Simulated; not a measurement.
## SrHfO3 (Pm-3m): G0W0 under other settings

A base run on SrHfO3 (Pm-3m), then changed inputs.

Calculated with an electronic-structure code; G0W0 on LDA, plane waves, PAW.

## Step 1: The starting structure

Symmetry: Pm-3m, No. 221, cubic system. The conventional cell has a = 4.114 Å, b = 4.114 Å, c = 4.114 Å, α = 90.00°, β = 90.00°, γ = 90.00°. Nearest to Sr lie 12 O at 2.91 Å. Nearest to Hf lie 6 O at 2.06 Å. Nearest to O lie 2 Hf at 2.06 Å and 4 Sr at 2.91 Å. Farther neighbours and most contacts between anions are not listed.

The cell and positions come from the Crystallography Open Database and are kept as given unless a step says otherwise. Spin-orbit coupling is left out unless a step names it. The default PAW set here is soft_1. Its files were made with PBE; for other functionals the partial waves and projectors stay those of PBE.

## Step 2: The base run: 4×4×4 mesh, 90 empty bands, screening to 69 eV

G0W0 replaces the xc potential by the self-energy, built once from these orbitals. Only a window of levels is corrected, while the sums run over the empty bands that the input names.

input.yaml

```yaml
crystal:
  lattice:
    - [4.1138, 0.0, 0.0]
    - [0.0, 4.1138, 0.0]
    - [0.0, 0.0, 4.1138]
  atoms:
    - { symbol: Sr, position: [0.5, 0.5, 0.5] }
    - { symbol: Hf, position: [0.0, 0.0, 0.0] }
    - { symbol: O, position: [0.5, 0.0, 0.0] }
    - { symbol: O, position: [0.0, 0.5, 0.0] }
    - { symbol: O, position: [0.0, 0.0, 0.5] }
kpoints:
  mp_grid: { grid: [4, 4, 4] }
hamiltonian:
  xc: lda
  pseudopotentials: { kind: paw, paw: { folder: "./paw" } }
scf:
  occupations: { method: fixed }
gw:
  n_empty_bands: 90
  ecut_chi: 69
  qp_bands: [v2, c2]
  qp_kpoints: band_edges
  screening: { model: contour_deformation }
```

The run is started by

```console
$ dft run input.yaml --threads 3 --pin off --max-ram 92160MiB --backend cuda --events-out ev --progress --plain --runs-dir out --devices 1 --max-vram 13GiB
```

Numbers of over 12 decimals in the logs are rounded to 6 here.

Output:

```text
Warning: <dir> the record states the generating functional pbe (its physics header spells it `PBE`), which answers neither for hamiltonian.xc's functional nor for the lda family's — results may be inconsistent (PPs are generated against a specific XC)
Warning: <dir> the record states the generating functional pbe (its physics header spells it `PBE`), which answers neither for hamiltonian.xc's functional nor for the lda family's — results may be inconsistent (PPs are generated against a specific XC)
Warning: <dir> the record states the generating functional pbe (its physics header spells it `PBE`), which answers neither for hamiltonian.xc's functional nor for the lda family's — results may be inconsistent (PPs are generated against a specific XC)
GPUs: using 1 of 1 available (devices: 1).
Engine: dft, x86_64-unknown-linux-gnu
Pseudopotentials: kind: paw
Pseudopotential: Sr, paw, valence charge 10, recommended cutoff 420 eV (normal), <dir>
Pseudopotential: Hf, paw, valence charge 26, recommended cutoff 420 eV (normal), <dir>
Pseudopotential: O, paw, valence charge 6, recommended cutoff 420 eV (normal), <dir>
Functional definition: SPW92
  exchange = slater_x
  correlation = pw_c
device memory: the entry about to start is reckoned to put 1.1 GiB on a device that reports 78.5 GiB free (of which the cap on the GPU budget leaves the run 13.0 GiB)
GPU FFT provider: cuFFT
GPU libraries: cuBLAS 13.8.2, cuFFT 12.4.0, cuSOLVER 12.3.4
Crystal: 5 atoms, lattice volume = 69.619 Å³
Basis set: ecut = 420 eV, 1357 PW (Γ)
Bands: 33, of which v1, the nominal top of the filled ones, is band 27 counted from 1 (26 counted from 0)
Symmetry: 48 space group operations
Space group: Pm-3m (ITA 221), of the structure as read, at distance tolerance 4.1e-5 Å
k-points: 10 of 64
Non-local potential: Sr, projectors of the file, l = 0: 3, l = 1: 2, l = 2: 2
Non-local potential: Hf, projectors of the file, l = 0: 3, l = 1: 2, l = 2: 2, l = 3: 3
Non-local potential: O, projectors of the file, l = 0: 2, l = 1: 2, l = 2: 1
PAW form: soft (Blöchl's): semilocal exchange-correlation on the pseudo side does not see the compensation charge
PAW frozen core: Sr, regenerated for the run's functional, and the local potential with it (the file was generated under x = pbe(κ = 0.804, μ = 0.219515), c = pbe(β = 0.066725))
PAW frozen core: Hf, regenerated for the run's functional, and the local potential with it (the file was generated under x = pbe(κ = 0.804, μ = 0.219515), c = pbe(β = 0.066725))
PAW frozen core: O, regenerated for the run's functional, and the local potential with it (the file was generated under x = pbe(κ = 0.804, μ = 0.219515), c = pbe(β = 0.066725))
PAW one-centre angular grid: Sr, 110 points (default); XC on 64 Gauss nodes
[...]
E_vxc        = -683.369512  (∫ρ·V_xc dr)
  E_paw        = -10506.986606  (= ΣΔE_a)
  E_vpaw       = -253.640357  (= ΣTr[D̂ρ^β])
  E_aug_tail   = 0.002473  (compensation charges beyond the density's cutoff)
  E_ewald      = -5863.927668
  E_core_change = 3.041987  (= ΣΔE_core)
  E_smearing   = -0.000000  (= −TS)
  E_closure    = -0.000000  (closes the sum)
  Σ components = -20597.121635   (vs F -20597.121635, Δ=0.00e0)
--- Band table (eV; the first three rows and the last of 10) ---
  k-point 0: bands = [... 23 lower, 9.0500, 9.8362, 9.8362, 9.8362, 13.6639, 13.6639, 13.6639, 14.5000, ... 2 higher]
  k-point 1: bands = [... 23 lower, 8.5163, 8.6845, 9.6996, 9.6996, 13.9101, 14.9759, 14.9759, 15.5409, ... 2 higher]
  k-point 2: bands = [... 23 lower, 7.9931, 8.3731, 9.6301, 9.6301, 14.2264, 16.4163, 16.5255, 16.5255, ... 2 higher]
  k-point 9: bands = [... 23 lower, 6.5012, 10.0249, 10.0249, 10.0249, 16.1883, 16.1883, 16.1883, 18.1515, ... 2 higher]
--- G₀W₀: contour deformation, 6 samples at zero and on the imaginary axis and 1 off it, 64 q-points, 90 empty bands' worth ---
  eigenvalues of the whole cell's RPA ε∞ on this k-mesh (on a slab, of 1 + 4πα/V) = 4.4820, 4.4820, 4.4820; static W/v taken at q = 0 is 0.223117
  bands read: the sum over 117 bands ends inside a degenerate multiplet in 2 slots, whose members it reads at an even weight; the widest, k=1: bands 117 to 118 (counted from 1) at 1/2 each
  gw.qp_kpoints: band_edges: 7 of 10 stored k-points solved, in 1 pass; an edge of the gap read off the rows below is read off those points alone
    valence top: of the k-points left out ik 6 came nearest to being solved in a further pass, in band 27 (counted from 1, as in the quasiparticle table): it holds the edge there only if its correction is more favourable than any solved in that band by at least 0.515 eV; those differ by 0.095 eV
    conduction bottom: of the k-points left out ik 3 came nearest to being solved in a further pass, in band 28 (counted from 1, as in the quasiparticle table): it holds the edge there only if its correction is more favourable than any solved in that band by at least 1.481 eV; those differ by 0.344 eV
    ik  band        ε_KS         Σx   Σc(E_QP)       V_xc       Z   E_QP_lin       E_QP  E_QP is
     0    26      9.8362   -27.9716     4.9051   -22.7656  0.7680     9.5343     9.5353  root
     0    27      9.8362   -27.9716     4.9051   -22.7656  0.7680     9.5343     9.5353  root
     0    28     13.6639    -9.7614    -4.2556   -15.5334  0.8284    15.2020    15.1803  root
     0    29     13.6639    -9.7614    -4.2556   -15.5334  0.8284    15.2020    15.1803  root
     1    26      9.6996   -27.8594     4.9122   -22.6297  0.7679     9.3809     9.3821  root
     1    27      9.6996   -27.8594     4.9122   -22.6297  0.7679     9.3809     9.3821  root
     1    28     13.9101   -10.0615    -4.3251   -15.9351  0.8263    15.4820    15.4586  root
     1    29     14.9759   -11.3810    -4.2342   -17.2559  0.8132    16.6464    16.6166  root
[...]
9    26     10.0249   -25.6385     4.6635   -20.7402  0.7613     9.7893     9.7899  root
     9    27     10.0249   -25.6385     4.6635   -20.7402  0.7613     9.7893     9.7899  root
     9    28     16.1883    -7.6165    -4.4032   -13.5270  0.8313    17.7197    17.6955  root
     9    29     16.1883    -7.6165    -4.4032   -13.5270  0.8313    17.7197    17.6955  root
[key lines of the parts left out:]
SCF converged after 9 iterations
Free energy (F): -20597.121635 eV
Fermi energy:    10.024861 eV
```

Run time: 20 s. Hardware: 1 × NVIDIA H100 80GB HBM3 (shared by 6 runs) with 3 threads of AMD EPYC 7R13 (Zen 3), shared host; peak memory 1 GiB.

Numbers from this step:

| Property | Result |
| --- | --- |
| bands summed | 117 |
| RPA ε∞ on this mesh (eigenvalues) | 4.482, 4.482, 4.482 |
| plane waves in the screening matrix | 81 |
| q-points in the mesh | 64 |
| G0W0 gap on the mesh | 5.390 eV |
| k of the valence top | -0.5, -0.5, -0.5 |
| k of the conduction bottom | 0, 0, 0 |
| starting gap on the mesh | 3.639 eV |
| Z at the valence top | 0.7613 |
| Z at the conduction bottom | 0.8284 |
| least direct G0W0 gap on the computed points | 5.645 eV |

The gap on the mesh goes from 3.64 eV to 5.39 eV, a correction of +1.75 eV. Between the two edge states, bare exchange in place of the xc potential would open the gap by 10.67 eV, and correlation takes back 8.92 eV.

## Step 3: Variant: no symmetry

Edit input.yaml of step 2 so:

```diff
@@ -11,2 +11,3 @@
     - { symbol: O, position: [0.0, 0.0, 0.5] }
+  symmetry: { detect: false }
 kpoints:
@@ -19,4 +20,4 @@
 gw:
-  n_empty_bands: 90
-  ecut_chi: 69
+  n_empty_bands: 73
+  ecut_chi: 60
   qp_bands: [v2, c2]
```

Output:

```text
[...]
GPUs: using 1 of 1 available (devices: 1).
[...]
GPU FFT provider: cuFFT
GPU libraries: cuBLAS 13.8.2, cuFFT 12.4.0, cuSOLVER 12.3.4
Crystal: 5 atoms, lattice volume = 69.619 Å³
Basis set: ecut = 420 eV, 1357 PW (Γ)
Bands: 33, of which v1, the nominal top of the filled ones, is band 27 counted from 1 (26 counted from 0)
Symmetry: 1 space group operations
k-points: 36 of 64 (time reversal used)
[...]
GPU buffer pool allocated for 27000 grid points (all kernels)
[...]
SCF iter   1: F=—  HF=-20598.510461 eV  |F-HF|=—  |Δ(HF+E_count)|=         —  Δρ=9.21e-2  dr2=4.90e0  ethr=3.10e-3  ⟨swp⟩=4.9  Hψ=4415  notcnv=0  defer=113
[...]
SCF iter  11: F=-20597.121635 eV  HF=-20597.121635 eV  |F-HF|=9.82e-11  |Δ(HF+E_count)|=   2.82e-8  Δρ=9.85e-7  dr2=6.46e-10  ethr=1.85e-10  ⟨swp⟩=1.0  Hψ=3227  notcnv=0
SCF 1 converged in 11 iterations: F = -20597.121635 eV  dr2 = 6.46e-10
[...]
NSCF: frozen V_eff on 36 k-points
[...]
G₀W₀ screening: q 1/36
[... further progress lines ...]
SCF converged after 11 iterations
Free energy (F): -20597.121635 eV
[...]
Internal energy: -20597.121635 eV  (E = F + TS)
E sigma→0 (E₀):  -20597.121635 eV
Fermi energy:    10.024835 eV
[...]
--- Band table (eV; the first three rows and the last of 36) ---
  k-point 0: bands = [... 23 lower, 9.0500, 9.8362, 9.8362, 9.8362, 13.6641, 13.6641, 13.6641, 14.5000, ... 2 higher]
  k-point 1: bands = [... 23 lower, 8.5163, 8.6845, 9.6996, 9.6996, 13.9103, 14.9760, 14.9760, 15.5409, ... 2 higher]
  k-point 2: bands = [... 23 lower, 7.9931, 8.3731, 9.6301, 9.6301, 14.2266, 16.4163, 16.5257, 16.5257, ... 2 higher]
  k-point 35: bands = [... 23 lower, 6.5012, 10.0248, 10.0248, 10.0248, 16.1882, 16.1882, 16.1882, 18.1516, ... 2 higher]
[...]
0    26      9.8362   -27.9718     4.9471   -22.7658  0.7694     9.5765     9.5773  root
     0    27      9.8362   -27.9718     4.9471   -22.7658  0.7694     9.5765     9.5773  root
     0    28     13.6641    -9.7612    -4.1731   -15.5333  0.8294    15.2873    15.2630  root
     0    29     13.6641    -9.7612    -4.1731   -15.5333  0.8294    15.2873    15.2630  root
     1    26      9.6996   -27.8596     4.9544   -22.6298  0.7692     9.4234     9.4243  root
     1    27      9.6996   -27.8596     4.9544   -22.6298  0.7692     9.4234     9.4243  root
     1    28     13.9103   -10.0614    -4.2407   -15.9350  0.8272    15.5695    15.5431  root
     1    29     14.9760   -11.3808    -4.1521   -17.2558  0.8145    16.7322    16.6989  root
[...]
35    26     10.0248   -25.6386     4.7078   -20.7401  0.7630     9.8338     9.8342  root
    35    27     10.0248   -25.6386     4.7078   -20.7401  0.7630     9.8338     9.8342  root
    35    28     16.1882    -7.6165    -4.3328   -13.5271  0.8321    17.7926    17.7659  root
    35    29     16.1882    -7.6165    -4.3328   -13.5271  0.8321    17.7926    17.7659  root
```

Wall time 25 s (1 × NVIDIA H100 80GB HBM3 (shared by 6 runs) with 3 threads); peak memory 1.1 GiB; 15 s of CPU time.

The G0W0 gap on the mesh is 5.429 eV.

Against the base:

```csv
setting,base,variant
empty bands,90,73
screening cutoff (eV),69,60
symmetry detection,-,false
```

```
                                    quantity  variant   base
                    starting gap on the mesh    3.639  3.639
                        G0W0 gap on the mesh    5.429  5.390
least direct G0W0 gap on the computed points    5.686  5.645
                        Z at the valence top    0.763  0.761
                  Z at the conduction bottom    0.829  0.828
```

## Step 4: Results

* base: 5.39 eV, 20 s
* no symmetry: 5.43 eV, 25 s

**Reading.** No symmetry: the gap moves by +0.04 eV. The variant differs from the base in empty bands, screening cutoff and symmetry detection together, so the change can't be laid to one of them. Symmetry itself changes the cost, not the physics. All runs here use a coarse mesh and modest cutoffs; they test settings and are not final values. The 4×4×4 mesh is coarse for this cell (its supercell is 16 Å along the shortest edge). The RPA ε∞ on it, from the LDA start, is 4.48; such meshes misread the long-range screening, most where the gap is narrow. This is the ideal cubic cell; many perovskites, halides above all, are cubic only on average, and local tilts or off-centring can widen the gap. The many-body steps are scalar-relativistic: spin-orbit coupling is not in them.

[Paths, hosts, dates, memory and timing lines, banners, echoed tables and standing remarks are left out of the program output.]

[Logs are printed without paths, hosts, clocks, repeated set-up lines and the standing remarks that a program may print on its own settings, such as how far it seeks lower states.]

[Runs of the session that timed out or met a known fault of the program may be left out.]

[Cells called generated may have been cut or substituted from an entry of the Crystallography Open Database or the Materials Project.]

[Hosts, paths, dates, database ids (printed as entryN), source tags and the programs' standing remarks are cut or masked in the printed files.]
